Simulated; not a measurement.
# Where V_C puts its levels in the gap of K2PtC2 (P-3m1)

Charge states of V_C in K2PtC2 (P-3m1), set against the band edges. Model: a cell of 40 host atoms with 1 C taken out.

Method: place-levels on PBEsol runs: charge-transition levels and formation energies with image-charge correction and potential alignment at the atomic sites.

### 1. The structure

The cell holds 39 atoms: 16 K, 8 Pt and 15 C. Its edges and angles: a = 10.197 Å, b = 10.197 Å, c = 10.382 Å, α = 90.0°, β = 90.0°, γ = 120.0°. It derives from K2PtC2 (space group P-3m1). Nearest the centre at fractional (0.500, 0.500, 0.561): C34 at 1.27 Å, Pt38 at 1.96 Å, K17 at 2.99 Å, K37 at 2.99 Å, K7 at 2.99 Å, Pt33 at 3.23 Å, K21 at 3.45 Å, K31 at 3.45 Å.

Coordinates:

```xyz
39
Lattice="10.1973 0.0000 0.0000 -5.0986 8.8311 0.0000 0.0000 0.0000 10.3824" Properties=species:S:1:pos:R:3 pbc="T T T"
K     0.0000    2.9437    4.0207
K     2.5493    1.4718    1.1705
Pt    0.0000    0.0000    2.5956
C     0.0000    0.0000    4.5545
C     0.0000    0.0000    0.6367
K     0.0000    2.9437    9.2119
K     2.5493    1.4718    6.3617
Pt    0.0000    0.0000    7.7868
C     0.0000    0.0000    9.7457
C     0.0000    0.0000    5.8279
K    -2.5493    7.3592    4.0207
K     0.0000    5.8874    1.1705
Pt   -2.5493    4.4155    2.5956
C    -2.5493    4.4155    4.5545
C    -2.5493    4.4155    0.6367
K    -2.5493    7.3592    9.2119
K     0.0000    5.8874    6.3617
Pt   -2.5493    4.4155    7.7868
C    -2.5493    4.4155    9.7457
C    -2.5493    4.4155    5.8279
K     5.0986    2.9437    4.0207
K     7.6479    1.4718    1.1705
Pt    5.0986    0.0000    2.5956
C     5.0986    0.0000    4.5545
C     5.0986    0.0000    0.6367
K     5.0986    2.9437    9.2119
K     7.6479    1.4718    6.3617
Pt    5.0986    0.0000    7.7868
C     5.0986    0.0000    9.7457
C     5.0986    0.0000    5.8279
K     2.5493    7.3592    4.0207
K     5.0986    5.8874    1.1705
Pt    2.5493    4.4155    2.5956
C     2.5493    4.4155    4.5545
C     2.5493    4.4155    0.6367
K     2.5493    7.3592    9.2119
K     5.0986    5.8874    6.3617
Pt    2.5493    4.4155    7.7868
C     2.5493    4.4155    9.7457
```

Known beforehand: the electronic dielectric constant, (3.44, 3.44, 16.86), and the static one, (5.98, 5.98, 26.06), computed on the host (DFPT, PBEsol).

The cell's shortest repeat is 10.2 Å.

### 2. The runs of each charge state

Levels follow from differences of total energies between charge states, each relaxed by itself.

Each atom starts 0.03 Å or so off its site in a random direction: a symmetric start keeps its symmetry, and would miss off-centre moves and Jahn–Teller distortions. Forces are taken at one point at (¼, ¼, ¼). The cell holds 1 electron fewer than the neutral one, with a uniform background that keeps it neutral on the whole. The electron count is odd, so at least one spin is unpaired; this run locks the moment at 1 μB.

One state's input; the others differ in charge, spin, start and seed, and in occupations where the table says so.

Contents of qp1_M1.relax_smeared/input.yaml:

```yaml
crystal:
  lattice:
    - [5.09862918, 3.0e-08, 0.0]
    - [-2.54931461, 4.41554238, 0.0]
    - [0.0, 0.0, 5.19119565]
  atoms:
    - { symbol: K, position: [0.33333333, 0.66666667, 0.77452173] }
    - { symbol: K, position: [0.66666667, 0.33333333, 0.22547827] }
    - { symbol: Pt, position: [0.0, 0.0, 0.5] }
    - { symbol: C, position: [0.0, 0.0, 0.87734371] }
    - { symbol: C, position: [0.0, 0.0, 0.12265629] }
  supercell: [2, 2, 2]
  defects: [{ vacancy: 39 }]
total_charge: 1
basis:
  ecutwfc: 420
  xc_grid: 2
hamiltonian:
  xc: pbesol
kpoints:
  mp_grid: { grid: [1, 1, 1], shift: [0.25, 0.25, 0.25] }
magnetization:
  spin_polarized: true
  initial_magnetization: 1
  spin_locking: { lock_magnetization: hard }
scf:
  occupations: { method: fermi_dirac, width: 0.01 }
  max_iter: 60
output:
  forces: true
  charged_corrections: { epsilon: [3.44, 3.44, 16.86], static_epsilon: [5.98, 5.98, 26.06] }
relax:
  f_tol: 0.02
  max_steps: 80
  random_displacement: { amplitude: 0.03, seed: 3962 }
checkpoint:
  write: "../qp1_M1.relax_smeared.run"
  compress: false
  write_wavefunctions: true
  write_every: 100000
```

Launch:

```bash
$ dft run input.yaml --threads 4 --pin off --max-ram 6594MiB --backend cpu --events-out ev --progress --plain --runs-dir out
```

The run of this state that the levels use, under PBEsol:

Contents of qp1_M1.point/input.yaml:

```yaml
crystal:
  checkpoint: "../qp1_M1.relax_smeared.run"
  host: checkpoint
total_charge: 1
basis:
  ecutwfc: 420
  xc_grid: 2
hamiltonian:
  xc: pbesol
kpoints:
  mp_grid: { grid: [1, 1, 1], shift: [0.25, 0.25, 0.25] }
magnetization:
  spin_polarized: true
  initial_magnetization: 1
  spin_locking: { lock_magnetization: hard }
scf:
  occupations: { method: fermi_dirac, width: 0.01 }
  max_iter: 60
output:
  forces: true
  eigenvalues: true
  charged_corrections:
    epsilon: [3.44, 3.44, 16.86]
    static_epsilon: [5.98, 5.98, 26.06]
    defect_position: [0.5, 0.5, 0.561057]
  eigenstates: { localisation: true }
  populations: true
  efg: {}
  band_densities: [{ bands: [v1, v1] }, { bands: [c1, c1] }]
  write_density: true
  write_potential: true
  volumetric_format: npy
  elf: true
checkpoint:
  read: "../qp1_M1.relax_smeared.run"
  write: "../qp1_M1.point.run"
  compress: false
  write_wavefunctions: false
  write_every: 100000
```

Relaxations under PBEsol at one point at (¼, ¼, ¼); times on 4 threads of Arm Neoverse V1, shared host:

```csv
charge,moment (μB),occupations,outcome,steps,largest displacement against the far atoms (Å),time
0,0,fixed,converged,5,0.25,69 s
+1,1,fixed,not converged,-,-,2.2 min
+1,1,fermi-dirac,converged,7,0.18,4.1 min
+2,0,fixed,converged,6,0.15,79 s
+3,1,fixed,converged,8,0.14,5.1 min
```

Single points under PBEsol at one point at (¼, ¼, ¼); times on 4 threads of Arm Neoverse V1, shared host:

```csv
charge,moment (μB),occupations,outcome,time
0,0,fermi-dirac,converged,34 s
+1,1,fermi-dirac,converged,27 s
+2,0,fermi-dirac,converged,16 s
+3,1,fermi-dirac,converged,57 s
```

Distances (Å) from the ideal centre to the nearest atoms after relaxation with PBEsol:

```csv
charge,moment (μB),1.,2.,3.,4.,5.,6.
0,0,C 1.11,Pt 2.06,K 2.89,K 2.89,K 2.90,Pt 3.00
+1,1,C 1.22,Pt 2.05,K 2.99,K 3.00,K 3.00,Pt 3.07
+2,0,C 1.34,Pt 2.03,K 3.06,K 3.06,K 3.07,Pt 3.15
+3,1,C 1.36,Pt 2.03,K 3.05,K 3.05,K 3.05,Pt 3.16
```

### 3. Levels against the band edges, PBEsol

A charged cell interacts with its images and the background, and its potential has another zero than the host's. place-levels removes the first by a point-charge model, screened by the static dielectric constant since the ions have relaxed around the charge, and the second by comparing potentials at atoms far from the defect.

The host is a run of the defect-free crystal in the same cutoffs, grids and k-points, so that basis and sampling errors cancel in part in the differences. The host is run in a cell of 5 atoms on a matching mesh. Its band edges are searched through the zone by a band path, so the gap is smaller than, or equal to, that on the mesh. Chemical potentials are energies per atom of C (diamond), run with the same functional and cutoff. Carbon is taken as diamond, which semilocal functionals can put about 0.1 eV an atom over graphite.

Contents of levels.point.yaml:

```yaml
host:
  run: host.point.run
states: [q0.point.run, qp1_M1.point.run, qp2.point.run, qp3_M1.point.run]
geometry_from:
  q0.point.run: q0.relax.run
  qp1_M1.point.run: qp1_M1.relax_smeared.run
  qp2.point.run: qp2.relax.run
  qp3_M1.point.run: qp3_M1.relax.run
  host.point.run: host.relax.run
chemical_potentials:
  C:
    energy: -246.667945
    dataset: <sha256 of the dataset>
```

Launch:

```bash
$ dft place-levels levels.point.yaml -- --threads 4 --pin off --max-ram 6594MiB
```

Numbers of over 12 decimals in the logs are rounded to 6 here.

Log:

```text
[... repeated set-up lines and file paths are left out, and long positions are rounded to six places ...]
(+3/+2) 0.000 eV above the valence edge (-0.719 eV without the band-filling correction), 0.885 eV under the conduction edge
(+2/+1) 0.000 eV above the valence edge (-0.571 eV without the band-filling correction), 0.885 eV under the conduction edge
(+1/0) 0.303 eV above the valence edge, 0.581 eV under the conduction edge
formation energy of charge +3: +4.290 eV with the Fermi level at the valence edge
formation energy of charge +2: +4.290 eV with the Fermi level at the valence edge
formation energy of charge +1: +4.290 eV with the Fermi level at the valence edge
formation energy of charge 0: +4.594 eV with the Fermi level at the valence edge
  edges by pbesol, gap 0.885 eV; the host is sampled to repeats of 14.55 Å
  the defect's cells are sampled to repeats of 14.55 Å, like sampling
  charge +3: -127040.7369 eV with its correction of +0.630 eV, at epsilon [5.98, 5.98, 26.06], aligned at sites: -0.3403 eV, mean over 26 atomic sites at or beyond 5.10 Å from the host's site at [0.5000, 0.5000, 0.5615] by the defect at [0.5000, 0.5000, [...]
  states[3] (qp3_M1.point.run): levels filled in part (TS 0.013 eV): its energy is of no whole electron's
  charge +2: -127035.6634 eV with its correction of +0.323 eV, at epsilon [5.98, 5.98, 26.06], aligned at sites: -0.2056 eV, mean over 26 atomic sites at or beyond 5.10 Å from the host's site at [0.5000, 0.5000, 0.5615] by the defect at [0.5000, 0.5000, [...]
  states[2] (qp2.point.run): levels filled in part (TS 0.004 eV): its energy is of no whole electron's
  charge +1: -127030.4423 eV with its correction of +0.059 eV, at epsilon [5.98, 5.98, 26.06], aligned at sites: -0.1247 eV, mean over 26 atomic sites at or beyond 5.10 Å from the host's site at [0.5000, 0.5000, 0.5615] by the defect at [0.5000, 0.5000, [...]
  states[1] (qp1_M1.point.run): levels filled in part (TS 0.003 eV): its energy is of no whole electron's
  charge 0: +0.000 eV for its dipole among its images, +0.000 omitted
  states[0] (q0.point.run): levels filled in part (TS 0.027 eV): its energy is of no whole electron's
  of states[3] (qp3_M1.point.run): how wide its charge is, is not read beside other atoms or cores, and a band state would take no correction. [...]
  of states[2] (qp2.point.run): how wide its charge is, is not read beside other atoms or cores, and a band state would take no correction. [...]
  of states[1] (qp1_M1.point.run): how wide its charge is, is not read beside other atoms or cores, and a band state would take no correction. [...]
  of states[0] (q0.point.run): its displacements don't fall off away from the defect: farther atoms stand 0.018 Å off the host's places. [...]
```

It took 0.23 s on 4 threads of Arm Neoverse V1, shared host.

Levels between the charges placed, in eV above the valence top:

```csv
,gap (eV),(+3/+2),(+2/+1),(+1/0)
PBEsol,0.88,0.00,0.00,0.30
```

Corrections by state:

```csv
charge,moment (μB),image terms and alignment (eV),band filling (eV),ε used,"over the lowest of its charge, as the program ranks them, band filling apart (eV)"
+3,1.0,0.630,-1.290,"principal values (5.98, 5.98, 26.06)",0.000
+2,0.0,0.323,-0.571,"principal values (5.98, 5.98, 26.06)",0.000
+1,1.0,0.059,-,"principal values (5.98, 5.98, 26.06)",0.000
0,0.0,0.000,-,-,0.000
```

From the program's caveats on the states, each cut to its opening words:

- charge +3 (1 μB), +2, +1 (1 μB): how wide its charge is, is not read beside other atoms or cores, and a band state would take no correction
- charge +3 (1 μB): a band-filling correction moves a carrier to the host's band edge, which changes its energy by -1.290 eV
- charge +3 (1 μB): its displacements don't fall off away from the defect: farther atoms stand 0.013 Å off the host's places
- charge +2: a band-filling correction moves a carrier to the host's band edge, which changes its energy by -0.571 eV
- charge +2: the far atoms show a dipole or second moment of the defect's charge, for which the correction takes or leaves out 0.085 eV: further moments aren't read, and [...]
- charge +2: its displacements don't fall off away from the defect: farther atoms stand 0.019 Å off the host's places
- charge +1 (1 μB): its alignment with the host at atomic sites is doubtful: the mean over the far sites moves by -0.0533 eV from their farther parts to their nearer, more than [...]
- charge 0: its displacements don't fall off away from the defect: farther atoms stand 0.018 Å off the host's places

Chemical potentials of the elements' reference phases, run alike. Formation energy by charge state (elemental references; gap 0.88 eV):

```csv
charge,at valence top (eV),at conduction bottom (eV),correction included (eV)
+3,4.29,6.94,-0.66
+2,4.29,6.06,-0.25
+1,4.29,5.18,0.06
0,4.59,4.59,0.00
```

(Fermi level (eV), lowest formation energy (eV)): (0.00, 4.29), (0.08, 4.37), (0.16, 4.45), (0.24, 4.53), (0.32, 4.59), (0.40, 4.59), (0.48, 4.59), (0.56, 4.59), (0.64, 4.59), (0.72, 4.59), (0.80, 4.59), (0.88, 4.59)

Transition levels lie at 0.00 eV (+3/+1) and 0.30 eV (+1/0) above the valence top.

### 4. A changed set-up

The levels are placed again with one choice changed, to see how much they rest on it.

levels.try0.yaml is levels.point.yaml with these lines changed:

```diff
+defect_position:
+  qp1_M1.point.run: [0.75, 0.75, 0.8111]
+  qp2.point.run: [0.62, 0.62, 0.6811]
+  qp3_M1.point.run: [0.75, 0.75, 0.8111]
```

Launch:

```bash
$ dft place-levels levels.try0.yaml -- --threads 4 --pin off --max-ram 6594MiB
```

Log:

```text
[...]
(+1/0) 0.361 eV above the valence edge, 0.524 eV under the conduction edge
formation energy of charge +3: +4.233 eV with the Fermi level at the valence edge
formation energy of charge +2: +4.233 eV with the Fermi level at the valence edge
formation energy of charge +1: +4.233 eV with the Fermi level at the valence edge
formation energy of charge 0: +4.594 eV with the Fermi level at the valence edge
  edges by pbesol, gap 0.885 eV; the host is sampled to repeats of 14.55 Å
[... the lines on each state left out ...]
```

Elapsed: 0.23 s, on 4 threads of Arm Neoverse V1, shared host.

The change: the charge placed away from the defect.

Levels in eV above the valence top; the changed ones are not the defect's:

```csv
,gap (eV),(+3/+2),(+2/+1),(+1/0)
changed,0.88,0.00,0.00,0.36
as set up,0.88,0.00,0.00,0.30
```

The largest shift is 0.06 eV, band-filling terms included.

### 5. A changed set-up

In this try the input is made faulty on purpose, to show what that does.

A choice is tested by changing it alone.

levels.try1.yaml is levels.point.yaml with these lines changed:

```diff
+epsilon: 1.0001
+static_epsilon: 1.0001
```

Launch:

```bash
$ dft place-levels levels.try1.yaml -- --threads 4 --pin off --max-ram 6594MiB
```

Log:

```text
[...]
(+1/0) 0.000 eV above the valence edge (-1.076 eV without the band-filling correction), 0.885 eV under the conduction edge
formation energy of charge +3: +4.594 eV with the Fermi level at the valence edge
formation energy of charge +2: +4.594 eV with the Fermi level at the valence edge
formation energy of charge +1: +4.594 eV with the Fermi level at the valence edge
formation energy of charge 0: +4.594 eV with the Fermi level at the valence edge
  edges by pbesol, gap 0.885 eV; the host is sampled to repeats of 14.55 Å
[... the lines on each state left out ...]
```

It took 0.22 s on 4 threads of Arm Neoverse V1, shared host.

The change: no screening of the image charge.

Levels in eV above the valence top; the changed ones are not the defect's:

```csv
,gap (eV),(+3/+2),(+2/+1),(+1/0)
changed,0.88,0.00,0.00,0.00
as set up,0.88,0.00,0.00,0.30
```

The largest shift is 0.30 eV, band-filling terms included.

### 6. What came out

| Property | Result |
| --- | --- |
| gap of the host | 0.88 eV (PBEsol) |
| level (plus 3/plus 2) | 0.00 eV above the valence top (-0.72 eV above the valence top without the band-filling term) |
| level (plus 2/plus 1) | 0.00 eV above the valence top (-0.57 eV above the valence top without the band-filling term) |
| level (plus 1/0) | 0.30 eV above the valence top |
| lowest of the charges placed, just above the valence top (0.02 eV) | +1 |
| lowest of the charges placed, just below the conduction bottom (0.02 eV) | 0 |
| lowest formation energy at mid-gap of the charges run, elemental references | 4.59 eV |

In words: Of the charges placed (0, +1, +2 and +3), the lowest changes at 0.30 eV (+1/0) above the valence top, in a gap of 0.88 eV. Charges below 0 were not placed, so these runs say nothing of levels that involve them. States placed: +3 at 1 μB; +2 at 0 μB; +1 at 1 μB; 0 at 0 μB. Other spin states or structures, where not listed, weren't placed. The program finds carriers beyond a band edge of the host and adds a band-filling term at charge +2 (-0.57 eV) and +3 (-1.29 eV); steps to such a charge show no bound level, and a defect level inside a band would be read the same way. Charge 0 and +2 ran without spin polarisation alone, with filled and empty levels under 1 eV apart; a triplet, if lower, would move its levels. The program doubts the alignment of potentials for at least one state, a sign that the cell is small. Limits: one k-point off the zone centre stands for the whole zone; PBEsol makes the gap too small and tends to spread out bound carriers; spin–orbit coupling, which can matter with heavy atoms, is left out.

[Logs are printed without paths, hosts, clocks, repeated set-up lines and the standing remarks that a program may print on its own settings, such as how far it seeks lower states.]

[Hosts, paths, dates, database ids (printed as entryN), source tags and the programs' standing remarks are cut or masked in the printed files.]

[Where a table of states has a column of steps, it counts the stored structures, which are thinned; the runs took as many ionic steps or more.]

[A defect's name tells the site on which it was built; relaxed atoms can leave that site.]

[For some hosts the program warned that the k-mesh of the response run may be too coarse for force constants and the static dielectric constant; such warnings are not shown here.]
